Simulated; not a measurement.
# Al_Li in LiF (Fm-3m), charge −1

One charge state (−1) of a substitutional impurity in LiF (Fm-3m), run in a cell of 54 host atoms with 1 Li taken out and 1 Al put in.

Method: plane-wave PAW DFT, PBEsol; relaxation and single points of a defect supercell at fixed charge in a uniform background.

## (1) The structure

The cell holds 54 atoms: 26 Li, 27 F and 1 Al. Its edges and angles: a = 8.499 Å, b = 8.499 Å, c = 8.499 Å, α = 60.0°, β = 60.0°, γ = 60.0°. It derives from LiF (space group Fm-3m). Nearest the centre at fractional (0.667, 0.667, 0.333): Al51 at 0.00 Å, F28 at 2.00 Å, F34 at 2.00 Å, F32 at 2.00 Å, F44 at 2.00 Å, F46 at 2.00 Å, F50 at 2.00 Å, Li13 at 2.83 Å. The cell carries charge −1.

Known beforehand: the electronic dielectric constant, 2.09, and the static one, 9.46, from a response run on this crystal (DFPT, PBEsol) at that run's own cell.

The cell's shortest repeat is 8.5 Å.

The total moment is held at 1 μB.

## (2) Relaxing the atoms, PBEsol

Random displacements of about 0.05 Å break the site symmetry at the start, so that the relaxation can reach a distorted minimum if there is one. Forces are taken at one point at (¼, ¼, ¼). The cell holds 1 electron more than the neutral one, with a uniform background that keeps it neutral on the whole. The electron count is odd, so at least one spin is unpaired; this run locks the moment at 1 μB.

qm1_M1.relax/input.yaml reads:

```yaml
crystal:
  lattice:
    - [0.0, 6.00988155, 6.00988155]
    - [6.00988155, 0.0, 6.00988155]
    - [6.00988155, 6.00988155, 0.0]
  atoms:
    - { symbol: Li, position: [0.0, 0.0, 0.0] }
    - { symbol: F, position: [0.16666667, 0.16666667, 0.16666667] }
    - { symbol: Li, position: [0.0, 0.0, 0.33333333] }
    - { symbol: F, position: [0.16666667, 0.16666667, 0.5] }
    - { symbol: Li, position: [0.0, 0.0, 0.66666667] }
    - { symbol: F, position: [0.16666667, 0.16666667, 0.83333333] }
    - { symbol: Li, position: [0.0, 0.33333333, 0.0] }
    - { symbol: F, position: [0.16666667, 0.5, 0.16666667] }
    - { symbol: Li, position: [0.0, 0.33333333, 0.33333333] }
    - { symbol: F, position: [0.16666667, 0.5, 0.5] }
    - { symbol: Li, position: [0.0, 0.33333333, 0.66666667] }
    - { symbol: F, position: [0.16666667, 0.5, 0.83333333] }
    - { symbol: Li, position: [0.0, 0.66666667, 0.0] }
    - { symbol: F, position: [0.16666667, 0.83333333, 0.16666667] }
    - { symbol: Li, position: [0.0, 0.66666667, 0.33333333] }
    - { symbol: F, position: [0.16666667, 0.83333333, 0.5] }
    - { symbol: Li, position: [0.0, 0.66666667, 0.66666667] }
    - { symbol: F, position: [0.16666667, 0.83333333, 0.83333333] }
    - { symbol: Li, position: [0.33333333, 0.0, 0.0] }
    - { symbol: F, position: [0.5, 0.16666667, 0.16666667] }
    - { symbol: Li, position: [0.33333333, 0.0, 0.33333333] }
    - { symbol: F, position: [0.5, 0.16666667, 0.5] }
    - { symbol: Li, position: [0.33333333, 0.0, 0.66666667] }
    - { symbol: F, position: [0.5, 0.16666667, 0.83333333] }
    - { symbol: Li, position: [0.33333333, 0.33333333, 0.0] }
    - { symbol: F, position: [0.5, 0.5, 0.16666667] }
    - { symbol: Li, position: [0.33333333, 0.33333333, 0.33333333] }
    - { symbol: F, position: [0.5, 0.5, 0.5] }
    - { symbol: Li, position: [0.33333333, 0.33333333, 0.66666667] }
    - { symbol: F, position: [0.5, 0.5, 0.83333333] }
    - { symbol: Li, position: [0.33333333, 0.66666667, 0.0] }
    - { symbol: F, position: [0.5, 0.83333333, 0.16666667] }
    - { symbol: Li, position: [0.33333333, 0.66666667, 0.33333333] }
    - { symbol: F, position: [0.5, 0.83333333, 0.5] }
    - { symbol: Li, position: [0.33333333, 0.66666667, 0.66666667] }
    - { symbol: F, position: [0.5, 0.83333333, 0.83333333] }
    - { symbol: Li, position: [0.66666667, 0.0, 0.0] }
    - { symbol: F, position: [0.83333333, 0.16666667, 0.16666667] }
    - { symbol: Li, position: [0.66666667, 0.0, 0.33333333] }
    - { symbol: F, position: [0.83333333, 0.16666667, 0.5] }
    - { symbol: Li, position: [0.66666667, 0.0, 0.66666667] }
    - { symbol: F, position: [0.83333333, 0.16666667, 0.83333333] }
    - { symbol: Li, position: [0.66666667, 0.33333333, 0.0] }
    - { symbol: F, position: [0.83333333, 0.5, 0.16666667] }
    - { symbol: Li, position: [0.66666667, 0.33333333, 0.33333333] }
    - { symbol: F, position: [0.83333333, 0.5, 0.5] }
    - { symbol: Li, position: [0.66666667, 0.33333333, 0.66666667] }
    - { symbol: F, position: [0.83333333, 0.5, 0.83333333] }
    - { symbol: Li, position: [0.66666667, 0.66666667, 0.0] }
    - { symbol: F, position: [0.83333333, 0.83333333, 0.16666667] }
    - { symbol: Al, position: [0.66666667, 0.66666667, 0.33333333] }
    - { symbol: F, position: [0.83333333, 0.83333333, 0.5] }
    - { symbol: Li, position: [0.66666667, 0.66666667, 0.66666667] }
    - { symbol: F, position: [0.83333333, 0.83333333, 0.83333333] }
  host:
    repeats: [3, 3, 3]
    atoms:
      - { symbol: Li, position: [0.0, 0.0, 0.0] }
      - { symbol: F, position: [0.5, 0.5, 0.5] }
total_charge: -1
basis:
  ecutwfc: 420
  xc_grid: 2
hamiltonian:
  xc: pbesol
  pseudopotentials: { kind: paw, paw: { folder: soft_1 }, xc_functional: pbe }
kpoints:
  mp_grid: { grid: [1, 1, 1], shift: [0.25, 0.25, 0.25] }
magnetization:
  spin_polarized: true
  initial_magnetization: 1
  spin_locking: { lock_magnetization: hard }
scf:
  occupations: { method: fixed }
  max_iter: 60
output:
  forces: true
  charged_corrections:
    epsilon: 2.09
    static_epsilon: 9.46
    defect_position: [0.666667, 0.666667, 0.333333]
relax:
  f_tol: 0.02
  max_steps: 80
  random_displacement: { amplitude: 0.05, seed: 8207 }
checkpoint:
  write: "../qm1_M1.relax.run"
  compress: false
  write_wavefunctions: true
  write_every: 100000
```

Command:

```bash
dft run input.yaml --threads 4 --pin off --max-ram 7536MiB --backend cpu --events-out ev --progress --plain --runs-dir out
```

Numbers of over 12 decimals in the logs are rounded to 6 here.

The log of the run:

```text
[... repeated set-up lines and file paths are left out, and long positions are rounded to six places ...]
Engine: dft, aarch64-unknown-linux-gnu
Pseudopotentials: kind: paw
Pseudopotential: Li, paw, valence charge 3, recommended cutoff 420 eV (normal), soft_1/Li.paw
Pseudopotential: F, paw, valence charge 7, recommended cutoff 420 eV (normal), soft_1/F.paw
Pseudopotential: Al, paw, valence charge 3, recommended cutoff 420 eV (normal), soft_1/Al.paw
Functional definition: PBEsol
  exchange = pbesol_x
  correlation = pbesol_c
Crystal: 54 atoms, lattice volume = 434.138 Å³
Basis set: ecut = 420 eV, 8441 PW (Γ), exchange–correlation on 120×120×120 points (8 copies of the dense FFT grid, shifted against one another)
Bands: 190, of which v1, the nominal top of the filled ones, is band 136 counted from 1 (135 counted from 0)
Symmetry: 1 space group operations
k-points: 1
Non-local potential: Li, projectors of the file, l = 0: 3, l = 1: 2, l = 2: 1
Non-local potential: F, projectors of the file, l = 0: 2, l = 1: 2, l = 2: 1
Non-local potential: Al, projectors of the file, l = 0: 2, l = 1: 2, l = 2: 1
PAW form: soft (Blöchl's): semilocal exchange-correlation on the pseudo side does not see the compensation charge
PAW frozen core: F, regenerated for the run's functional, and the local potential with it (the file was generated under x = pbe(κ = 0.804, μ = 0.219515), c = pbe(β = 0.066725))
PAW frozen core: Al, regenerated for the run's functional, and the local potential with it (the file was generated under x = pbe(κ = 0.804, μ = 0.219515), c = pbe(β = 0.066725))
PAW one-centre angular grid: Li, 110 points (default); XC on 64 Gauss nodes
PAW one-centre angular grid: F, 110 points (default); XC on 64 Gauss nodes
PAW one-centre angular grid: Al, 110 points (default); XC on 64 Gauss nodes
Initial density: superposition of atomic densities (chi_scale 0.1, normalization cell, long waves kept (reshape's long-wave potential 0.06 eV rms))
Starting moments: Σ|m| = 1 μB on 54 of 54 sites
Initial wavefunctions: pseudopotential atomic-orbital guess
Functional: x = pbesol(κ = 0.804, μ = 0.123457), c = pbesol(β = 0.046)
SCF iter   1: F=—  HF=-27479.964947 eV  |F-HF|=—  |Δ(HF+E_count)|=         —  Δρ=3.53e-2 (↑3.28e-2 ↓3.53e-2)  dr2=1.27e1  dr2_m=2.56e-2  M=1.000 μB ∫|m|=1.001 μB  β_m=0.30  ethr=3.10e-3  ⟨swp⟩=4.0  Hψ=1229  notcnv=0  defer=94
preconditioner: auto → Resta (q_TF=auto, 2.522 Å⁻¹)  ε∞=3.3  [insulator: Δε(μ)=0.504 eV  Ē_g=14.968 eV  n_scr=112 (ndim 8)  ℏωp=22.9 eV  f_vac=0.000  ε∞_Penn≈3.3]
spin=Collinear: Resta preconditioning applied to the charge; magnetization (m = ρ↑ − ρ↓) channel mixes plain (no charge-response kernel on spin).
SCF iter   2: F=—  HF=-27479.190790 eV  |F-HF|=—  |Δ(HF+E_count)|=   7.74e-1  Δρ=2.19e-2 (↑1.97e-2 ↓2.19e-2)  dr2=4.47e0  dr2_m=1.22e-2  M=1.000 μB ∫|m|=1.004 μB  β_m=0.48  ethr=3.10e-3  ⟨swp⟩=2.5  Hψ=532  notcnv=0  defer=98
SCF iter   3: F=—  HF=-27480.107795 eV  |F-HF|=—  |Δ(HF+E_count)|=   9.17e-1  Δρ=8.36e-3 (↑7.51e-3 ↓8.36e-3)  dr2=6.95e-1  dr2_m=2.12e-3  M=1.000 μB ∫|m|=1.018 μB  β_m=0.63  ethr=1.65e-3  ⟨swp⟩=2.0  Hψ=455  notcnv=0  defer=98
SCF iter   4: F=—  HF=-27480.198659 eV  |F-HF|=—  |Δ(HF+E_count)|=   9.09e-2  Δρ=1.37e-3 (↑1.37e-3 ↓1.23e-3)  dr2=2.48e-2  dr2_m=3.63e-4  M=1.000 μB ∫|m|=1.038 μB  β_m=0.76  ethr=2.57e-4  ⟨swp⟩=2.5  Hψ=546  notcnv=0  defer=104
SCF iter   5: F=—  HF=-27480.210852 eV  |F-HF|=—  |Δ(HF+E_count)|=   1.22e-2  Δρ=8.78e-4 (↑8.78e-4 ↓8.25e-4)  dr2=7.00e-3  dr2_m=2.56e-5  M=1.000 μB ∫|m|=1.039 μB  β_m=0.68  ethr=9.15e-6  ⟨swp⟩=3.0  Hψ=513  notcnv=0  defer=105
SCF iter   6: F=—  HF=-27480.210924 eV  |F-HF|=—  |Δ(HF+E_count)|=   7.22e-5  Δρ=1.22e-4 (↑1.22e-4 ↓1.08e-4)  dr2=1.37e-4  dr2_m=9.88e-6  M=1.000 μB ∫|m|=1.040 μB  β_m=0.83  ethr=2.58e-6  ⟨swp⟩=2.0  Hψ=609  notcnv=0  defer=105
SCF iter   7: F=—  HF=-27480.211052 eV  |F-HF|=—  |Δ(HF+E_count)|=   1.27e-4  Δρ=3.33e-5 (↑3.33e-5 ↓3.31e-5)  dr2=1.23e-5  dr2_m=1.10e-7  M=1.000 μB ∫|m|=1.040 μB  β_m=0.85  ethr=5.05e-8  ⟨swp⟩=2.0  Hψ=451  notcnv=0  defer=105
SCF iter   8: F=-27480.211059 eV  HF=-27480.211061 eV  |F-HF|=1.42e-6  |Δ(HF+E_count)|=   8.58e-6  Δρ=1.54e-5 (↑1.54e-5 ↓1.53e-5)  dr2=2.36e-6  dr2_m=2.35e-8  M=1.000 μB ∫|m|=1.040 μB  ethr=3.69e-9  ⟨swp⟩=3.0  Hψ=868  notcnv=0
SCF 1 converged in 8 iterations: F = -27480.211059 eV  dr2 = 2.36e-6
  greatest PAW one-centre occupation: 1.000 electrons in one spin orbital (limit 2), on the Li atom at site 6 (counted from 0), in its partial waves of l = 0
relax step   1: F+E_penalty+E_count = -27480.21105908 eV  Δ(F+E_penalty+E_count) = +0.000e0 eV  max|allowed force component| = 2.002e0 eV/Å  Δτ_max = 0.0000 Å  (8 SCF iters, dr2 threshold 1.00e-5 eV, accepted)
[... the SCF cycles and remarks between the steps are left out from here to the last step ...]
relax step   2: F+E_penalty+E_count = -27481.16728622 eV  Δ(F+E_penalty+E_count) = -9.562e-1 eV  max|allowed force component| = 1.717e0 eV/Å  Δτ_max = 0.0945 Å  (5 SCF iters, dr2 threshold 1.00e-4 eV, accepted)
relax step   3: F+E_penalty+E_count = -27482.58141239 eV  Δ(F+E_penalty+E_count) = -1.414e0 eV  max|allowed force component| = 1.276e0 eV/Å  Δτ_max = 0.2000 Å  (6 SCF iters, dr2 threshold 1.00e-4 eV, accepted)
relax step   4: F+E_penalty+E_count = -27482.93045053 eV  Δ(F+E_penalty+E_count) = -3.490e-1 eV  max|allowed force component| = 7.396e-1 eV/Å  Δτ_max = 0.1947 Å  (5 SCF iters, dr2 threshold 1.00e-4 eV, accepted)
relax step   5: F+E_penalty+E_count = -27483.09153707 eV  Δ(F+E_penalty+E_count) = -1.611e-1 eV  max|allowed force component| = 1.203e-1 eV/Å  Δτ_max = 0.0740 Å  (5 SCF iters, dr2 threshold 1.00e-4 eV, accepted)
relax step   6: F+E_penalty+E_count = -27483.06668376 eV  Δ(F+E_penalty+E_count) = +2.485e-2 eV  max|allowed force component| = 2.080e-1 eV/Å  Δτ_max = 0.1518 Å  (9 SCF iters, dr2 threshold 9.05e-7 eV, rejected (line search))
relax step   7: F+E_penalty+E_count = -27483.11053126 eV  Δ(F+E_penalty+E_count) = -1.899e-2 eV  max|allowed force component| = 5.654e-2 eV/Å  Δτ_max = 0.0620 Å  (9 SCF iters, accepted)
relax step   8: F+E_penalty+E_count = -27483.11902430 eV  Δ(F+E_penalty+E_count) = -8.493e-3 eV  max|allowed force component| = 7.328e-2 eV/Å  Δτ_max = 0.1000 Å  (9 SCF iters, accepted)
relax step   9: F+E_penalty+E_count = -27483.12767837 eV  Δ(F+E_penalty+E_count) = -8.654e-3 eV  max|allowed force component| = 7.658e-2 eV/Å  Δτ_max = 0.0441 Å  (7 SCF iters, dr2 threshold 1.19e-6 eV, accepted)
relax step  10: F+E_penalty+E_count = -27483.14592601 eV  Δ(F+E_penalty+E_count) = -1.825e-2 eV  max|allowed force component| = 1.042e-1 eV/Å  Δτ_max = 0.1992 Å  (8 SCF iters, dr2 threshold 5.86e-6 eV, accepted)
relax step  11: F+E_penalty+E_count = -27483.15375064 eV  Δ(F+E_penalty+E_count) = -7.825e-3 eV  max|allowed force component| = 1.190e-1 eV/Å  Δτ_max = 0.0818 Å  (7 SCF iters, dr2 threshold 1.08e-5 eV, accepted)
relax step  12: F+E_penalty+E_count = -27483.16212775 eV  Δ(F+E_penalty+E_count) = -8.377e-3 eV  max|allowed force component| = 2.879e-2 eV/Å  Δτ_max = 0.0577 Å  (6 SCF iters, dr2 threshold 1.42e-5 eV, accepted)
SCF iter   1: F=—  HF=-27483.162579 eV  |F-HF|=—  |Δ(HF+E_count)|=         —  Δρ=9.13e-4 (↑8.89e-4 ↓9.13e-4)  dr2=9.01e-3  dr2_m=6.49e-5  M=1.000 μB ∫|m|=1.059 μB  β_m=0.30  ethr=2.41e-5  ⟨swp⟩=5.0  Hψ=670  notcnv=0  defer=105
SCF iter   2: F=—  HF=-27483.162536 eV  |F-HF|=—  |Δ(HF+E_count)|=   4.25e-5  Δρ=6.30e-4 (↑6.14e-4 ↓6.30e-4)  dr2=3.86e-3  dr2_m=3.46e-5  M=1.000 μB ∫|m|=1.059 μB  β_m=0.57  ethr=3.32e-6  ⟨swp⟩=2.0  Hψ=400  notcnv=0  defer=105
SCF iter   3: F=—  HF=-27483.162949 eV  |F-HF|=—  |Δ(HF+E_count)|=   4.13e-4  Δρ=1.35e-4 (↑1.26e-4 ↓1.35e-4)  dr2=2.04e-4  dr2_m=2.83e-6  M=1.000 μB ∫|m|=1.059 μB  β_m=0.58  ethr=1.43e-6  ⟨swp⟩=2.0  Hψ=495  notcnv=0  defer=105
SCF iter   4: F=—  HF=-27483.162960 eV  |F-HF|=—  |Δ(HF+E_count)|=   1.04e-5  Δρ=4.24e-5 (↑4.24e-5 ↓3.22e-5)  dr2=2.53e-5  dr2_m=6.57e-7  M=1.000 μB ∫|m|=1.059 μB  β_m=0.78  ethr=7.54e-8  ⟨swp⟩=2.0  Hψ=494  notcnv=0  defer=99
SCF iter   5: F=—  HF=-27483.163530 eV  |F-HF|=—  |Δ(HF+E_count)|=   5.71e-4  Δρ=1.06e-5 (↑1.06e-5 ↓1.06e-5)  dr2=1.27e-6  dr2_m=1.74e-8  M=1.000 μB ∫|m|=1.059 μB  β_m=0.80  ethr=9.33e-9  ⟨swp⟩=2.0  Hψ=491  notcnv=0  defer=98
SCF iter   6: F=—  HF=-27483.163531 eV  |F-HF|=—  |Δ(HF+E_count)|=   1.54e-7  Δρ=5.98e-6 (↑5.97e-6 ↓5.98e-6)  dr2=3.63e-7  dr2_m=2.32e-9  M=1.000 μB ∫|m|=1.059 μB  β_m=0.73  ethr=4.67e-10  ⟨swp⟩=2.0  Hψ=499  notcnv=0  defer=98
iter 7 did not close the SCF: its close was put off for a magnetic moment that had not settled (scf_convergence_deferred on its scf_iter line)
SCF iter   7: F=-27483.163531 eV  HF=-27483.163531 eV  |F-HF|=3.12e-9  |Δ(HF+E_count)|=   3.57e-8  Δρ=9.73e-7 (↑9.73e-7 ↓9.25e-7)  dr2=1.09e-8  dr2_m=3.45e-10  M=1.000 μB ∫|m|=1.059 μB  β_m=0.86  ethr=3.69e-11  ⟨swp⟩=2.0  Hψ=885  notcnv=0
SCF iter   8: F=-27483.163531 eV  HF=-27483.163531 eV  |F-HF|=4.33e-10  |Δ(HF+E_count)|=   5.61e-9  Δρ=3.39e-7 (↑3.39e-7 ↓3.30e-7)  dr2=1.19e-9  dr2_m=1.41e-11  M=1.000 μB ∫|m|=1.059 μB  ethr=4.02e-12  ⟨swp⟩=1.0  Hψ=841  notcnv=0
SCF 13 converged in 8 iterations: F = -27483.163531 eV  dr2 = 1.19e-9
relax step  13: F+E_penalty+E_count = -27483.16353060 eV  Δ(F+E_penalty+E_count) = -1.403e-3 eV  max|allowed force component| = 1.857e-2 eV/Å  Δτ_max = 0.0229 Å  (8 SCF iters, accepted)
NSCF: frozen V_eff on 1 k-points
the band table was solved once a step of the walk had ended and its energy, with any forces and stress, was formed, with the checks that follow a solve (1854 applications of the Hamiltonian). They found nothing against the state; [...]
SCF converged after 8 iterations
Stability checked in part: among states of this total moment the steps that led to this state did not find it unstable. No probe was made; neither looks for a lower state of another moment (fixed_total_moment; see scf.lower_state_search)
Magnetization: 1.0000 μB (136.0000 up, 135.0000 down)
Absolute magnetization: 1.0644 μB (∫|ρ↑−ρ↓|, with the PAW one-centre terms)
Spin contamination: 0.0056 ħ² per cell (⟨S²⟩ above its minimum at these occupations)
Per-site moments (μB) at R_I (Å): [(0.000901111, 0.728518), (8.687694189919582e-5, 0.816201), (0.000121563, 0.818475), [... 51 left out ...]
Free energy (F): -27483.163531 eV
Harris-Foulkes:  -27483.163531 eV  (|F-HF|=4.33e-10)
Internal energy: -27483.163531 eV  (E = F + TS)
E sigma→0 (E₀):  -27483.163531 eV
Fermi energy:    8.791000 (↑ 8.791000, ↓ 6.741211) eV
--- Per-component energies (eV) ---
  E_band       = -2994.468682
  E_kinetic    = 5857.419289
  E_local      = -17749.823908  (includes V_loc(G=0)·N_el)
  E_nonlocal   = 1877.584496
  E_hartree    = 6226.006035
  E_xc         = -2357.399868
  E_vxc        = -3026.820717  (∫ρ·V_xc dr)
  E_paw        = -6402.528545  (= ΣΔE_a)
  E_vpaw       = -2404.866503  (= ΣTr[D̂ρ^β])
  E_aug_tail   = 0.026122  (compensation charges beyond the density's cutoff)
  E_ewald      = -14935.612242
  E_core_change = 1.165091  (= ΣΔE_core)
  E_smearing   = -0.000000  (= −TS)
  E_closure    = 0.000000  (closes the sum)
  E_deformation_potential = -15.979239  (in the stress; not in F)
  Σ components = -27483.163531   (vs F -27483.163531, Δ=0.00e0)
--- Forces (eV/Å), atoms counted from 1 ---
  atom   1  Li    -0.00087496    -0.00122807    -0.00147923
  atom   2  F     -0.00170167    -0.00310311    -0.00065155
  [... 25 atoms left out ...]
  atom  28  F      0.00482382    -0.00008965    -0.01135756
  [... 3 atoms left out ...]
  atom  32  F      0.01416618     0.00328769    -0.00755486
  [... 1 atom left out ...]
  atom  34  F     -0.00549586    -0.01856874    -0.00191725
  atom  35  Li    -0.00779613     0.00094005     0.00195644
  [... 8 atoms left out ...]
  atom  44  F      0.01039283     0.01117547    -0.00431937
  [... 1 atom left out ...]
  atom  46  F     -0.01593788     0.00086244     0.00081903
  atom  47  Li    -0.00076419    -0.00341346    -0.00087812
  [... 2 atoms left out ...]
  atom  50  F      0.00311791     0.00260469     0.00303203
  atom  51  Al     0.00041463    -0.00186268    -0.00301609
  [... 1 atom left out ...]
  atom  53  Li     0.00472707     0.00655117     0.00092288
  [... 1 atom left out ...]
  max |Σ_I F_I| component: 5.41e-6 eV/Å
--- Charged-cell corrections in eV (Makov–Payne, q = -1.000 e, ε = 9.460) ---
  F (periodic)     = -27483.163531  (uncorrected; the corrections below are reported, never added to it)
  E_corr1          = +0.290309  (monopole, q²α_M/2εL)
  F Makov-Payne    = -27482.873221  (F + E_corr1; no measured alignment; for a localised charge, not one spread in a band: unchecked)
  no potential alignment in this run, which stands beside a crystal: run the host's input off dft write-host-input, and read the two finished runs by dft place-levels (neither reads a slab, a wire or a sheet, whose cell leaves a vacuum)
--- Band table (eV) ---
  k-point 0 ↑: bands = ["-39.1324", "-39.0960", "-39.0533", "-39.0369", [... 182 left out ...] "18.8721", "18.9156", "18.9553", "19.2940"]
  k-point 0 ↓: bands = ["-39.1323", "-39.0957", "-39.0522", "-39.0362", [... 182 left out ...] "18.9282", "18.9902", "19.0328", "19.3514"]
--- Relaxed structure (13 steps of the walk, 12 accepted, 0 SCFs on fresh bases) ---
  F+E_penalty+E_count = -27483.16353060 eV   max|allowed force component| = 1.857e-2 eV/Å
  atoms:
    - { symbol: Li, position: [0.009303, 0.006820, -0.005898] }
    - { symbol: F, position: [0.166676, 0.166939, 0.167839] }
    [... 25 atoms left out ...]
    - { symbol: F, position: [0.481252, 0.478607, 0.563539] }
    [... 3 atoms left out ...]
    - { symbol: F, position: [0.480413, 0.890301, 0.141878] }
    [... 1 atom left out ...]
    - { symbol: F, position: [0.465267, 0.857252, 0.525962] }
    - { symbol: Li, position: [0.325298, 0.671619, 0.677939] }
    [... 8 atoms left out ...]
    - { symbol: F, position: [0.883074, 0.476309, 0.140817] }
    [... 1 atom left out ...]
    - { symbol: F, position: [0.859072, 0.464257, 0.528662] }
    - { symbol: Li, position: [0.674134, 0.326132, 0.676021] }
    [... 2 atoms left out ...]
    - { symbol: F, position: [0.860898, 0.861720, 0.130667] }
    - { symbol: Al, position: [0.640215, 0.648092, 0.322039] }
    [... 1 atom left out ...]
    - { symbol: Li, position: [0.666402, 0.664118, 0.655268] }
    [... 1 atom left out ...]
```

Elapsed: 91 s, on 4 threads of Arm Neoverse V1, shared host; peak memory 1.2 GiB; 5.8 min of CPU time.

Step by step:

```csv
step,energy less that of the first step (eV),largest force component (eV/Å)
1,0.0000,2.0023
2,-0.9562,1.7173
3,-2.3704,1.2758
4,-2.7194,0.7396
5,-2.8805,0.1203
6,-2.8556,0.2080
7,-2.8995,0.0565
8,-2.9080,0.0733
9,-2.9166,0.0766
10,-2.9349,0.1042
11,-2.9427,0.1190
12,-2.9511,0.0288
13,-2.9525,0.0186
```

Relaxation step 6 was tried and not accepted.

The atoms that moved most (Å, from the sites as typed, ahead of the random displacement, the mean shift of all atoms taken out):

```csv
atom,dx,dy,dz,length
F28,0.255,0.266,-0.244,0.442
F32,0.195,-0.270,0.222,0.400
Al51,-0.178,-0.230,-0.274,0.399
F44,-0.296,0.141,0.154,0.362
F50,-0.044,-0.054,0.333,0.340
F46,-0.041,0.324,-0.063,0.333
F34,0.302,-0.056,-0.068,0.314
F26,-0.115,-0.110,-0.106,0.191
```

The largest force component ends at 0.0186 eV/Å, within the tolerance of 0.02 eV/Å. The energy fell by 2.95 eV, counted from the randomly displaced start.

Neighbours of Al51 at the end:

```csv
atom,distance (Å)
F28,2.081
F32,2.135
F44,2.196
F34,2.497
F46,2.569
F50,2.620
Li33,2.643
Li45,2.655
Li49,2.662
```

(Part 1 of 2 ends here.)

[Logs are printed without paths, hosts, clocks, repeated set-up lines and the standing remarks that a program may print on its own settings, such as how far it seeks lower states.]

[Hosts, paths, dates, database ids (printed as entryN), source tags and the programs' standing remarks are cut or masked in the printed files.]

[A defect's name tells the site on which it was built; relaxed atoms can leave that site.]

[For some hosts the program warned that the k-mesh of the response run may be too coarse for force constants and the static dielectric constant; such warnings are not shown here.]
